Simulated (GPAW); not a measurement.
**Energy-loss spectra of GaN at finite momentum**

What would EELS show for GaN at finite q? The cell comes from an older database entry, whose edges can differ from later determinations, mostly by under a per cent.

Main program and level: GPAW 26.7.0; DFT, PBE, plane-wave PAW (GPAW data sets), scalar-relativistic, RPA, finite momentum transfer.

The database entry behind the starting cell differs from later determinations by our own check (about 0.3 % short, ideal inner coordinate), so it need not match the best structure at ambient conditions.

**1. Set-up**

The structure is hexagonal, space group P6_3mc (No. 186). The conventional cell has a = 3.180 Å, b = 3.180 Å, c = 5.166 Å, α = 90.00°, β = 90.00°, γ = 120.00°. Nearest to Ga lie 4 N at 1.94 to 1.95 Å. Nearest to N lie 4 Ga at 1.94 to 1.95 Å. Farther neighbours and most contacts between anions are not listed.

Structure file:

```xyz
4
Lattice="3.1800 0.0000 0.0000 -1.5900 2.7540 0.0000 0.0000 0.0000 5.1660" Properties=species:S:1:pos:R:3 pbc="T T T"
Ga    1.5900    0.9180    2.5830
Ga    0.0000    1.8360    0.0000
N     1.5900    0.9180    4.5203
N     0.0000    1.8360    1.9373
```

**2. Loss at finite momentum**

The inverse dielectric function at finite momentum is what electrons and inelastic X-rays measure.

The input, eels.py:

```python
import numpy as np
from gpaw.response.df import DielectricFunction

df = DielectricFunction('full.gpw', frequencies={'type': 'nonlinear', 'domega0': 0.03, 'omega2': 8},
                        ecut=50,
                        eta=0.15,
                        nbands=31,
                        txt='df.txt')
for i, q_c in enumerate([[0.0833333333, 0.0000000000, 0.0000000000], [0.1666666667, 0.0000000000, 0.0000000000], [0.2500000000, 0.0000000000, 0.0000000000], [0.3333333333, 0.0000000000, 0.0000000000], [0.4166666667, 0.0000000000, 0.0000000000]]):
    df.get_eels_spectrum(xc='RPA', q_c=np.array(q_c), filename=f'eels_{i}.csv')
```

On the command line:

```
OMP_NUM_THREADS=1 python eels.py
```

Numbers of over 12 decimals in the logs are rounded to 6 here.

What it wrote:

```text
Using integrator: PointIntegrator
NonLinearFrequencyDescriptor(from 0.000 to 46.548 eV, 456 points)
Nonperiodic BCs:  [False False False]
Using integrator: PointIntegrator
NonLinearFrequencyDescriptor(from 0.000 to 46.548 eV, 456 points)
Nonperiodic BCs:  [False False False]

Calculating chi0 body with:
    Ground state adapter containing:
    Number of spins: 1
    Number of kpoints: 864
    Number of irreducible kpoints: 100
    Number of completely occupied states: 8
    Number of partially occupied states: 8

    Linear response parametrization:
    q_c: [0.0833333333, 0.0, 0.0]
    Number of frequency points: 456
    Planewave cutoff: 50.0
    Number of bands: 31
    Number of planewaves: 35
    Broadening (eta): 0.15

Integrating chi0 body.

Symmetries of q_c:
    Direct symmetries (Uq -> q): 2
    Indirect symmetries (TUq -> q): 0
In total 2 allowed symmetries.

468 groups of equivalent kpoints. 45.833333% reduction.

Integral kind: spectral function
```

Elapsed: 80 s, on 1 thread of Arm Neoverse V2, shared host; peak memory 0.23 GiB.

This step gave:

- centre of weight of the strongest loss peak in the window: 21.71 eV

The loss function −Im 1/ε(q,E) has structure finer than the step of the table below, so its rows give means over 1 eV, whole bins alone (the curve runs from 0 to 26.4 eV). Peaks (eV: height): q = 0.19 Å⁻¹ 21.9: 2.98; q = 0.38 Å⁻¹ 22.4: 2.60; q = 0.57 Å⁻¹ 23.0: 2.28; q = 0.76 Å⁻¹ 23.2: 1.75; q = 0.95 Å⁻¹ 22.3: 1.42.

The momentum lies along (0.87, 0.50, 0.00); shown as far as the bands summed reach, 26 eV. The loss function −Im 1/ε(q,E) by energy loss; means over each step:

```csv
energy loss (eV),q = 0.19 Å⁻¹,q = 0.38 Å⁻¹,q = 0.57 Å⁻¹,q = 0.76 Å⁻¹,q = 0.95 Å⁻¹
1,0.00138,0.00106,8.4e-4,7.1e-4,6.1e-4
2,0.00616,0.00275,0.00190,0.00153,0.00130
3,0.0319,0.0158,0.00550,0.00302,0.00224
4,0.0384,0.0337,0.0203,0.00888,0.00518
5,0.0429,0.0449,0.0374,0.0229,0.0130
6,0.0760,0.0593,0.0528,0.0493,0.0379
7,0.114,0.108,0.0915,0.0812,0.0718
8,0.140,0.143,0.133,0.117,0.102
9,0.189,0.159,0.144,0.133,0.121
10,0.228,0.213,0.173,0.156,0.142
11,0.217,0.214,0.201,0.171,0.165
12,0.199,0.202,0.208,0.219,0.218
13,0.235,0.250,0.262,0.270,0.276
14,0.326,0.327,0.328,0.331,0.331
15,0.389,0.406,0.429,0.448,0.445
16,0.504,0.538,0.570,0.590,0.585
17,0.652,0.657,0.665,0.663,0.659
18,0.960,0.959,0.945,0.905,0.781
19,1.55,1.47,1.28,1.01,0.792
20,2.08,1.79,1.49,1.19,0.917
21,2.59,2.19,1.71,1.34,1.04
22,2.87,2.48,1.97,1.61,1.29
23,2.41,2.43,2.20,1.70,1.30
24,1.65,1.75,1.76,1.57,1.22
25,1.18,1.25,1.34,1.30,1.09
```

**3. Summary of results**

- centre of weight of the strongest loss peak in the window (loss at finite momentum, q = 0.19 per Å): 21.7 eV

In words: At q = 0.19 Å⁻¹ the loss function has distinct maxima near 21.9 eV. Heights and fine structure depend on the k-mesh and the broadening typed. The window ends at 26 eV, and stronger loss can lie above it. Excitons are missing, and the PBE gap sets the onset of loss too low as a rule.

[Machine, clock and banner lines and Python warnings are left out of the logs.]

[Logs are printed without paths, hosts, clocks, repeated set-up lines and the standing remarks that a program may print on its own settings, such as how far it seeks lower states.]

[Hosts, paths, dates, database ids (printed as entryN), source tags and the programs' standing remarks are cut or masked in the printed files.]
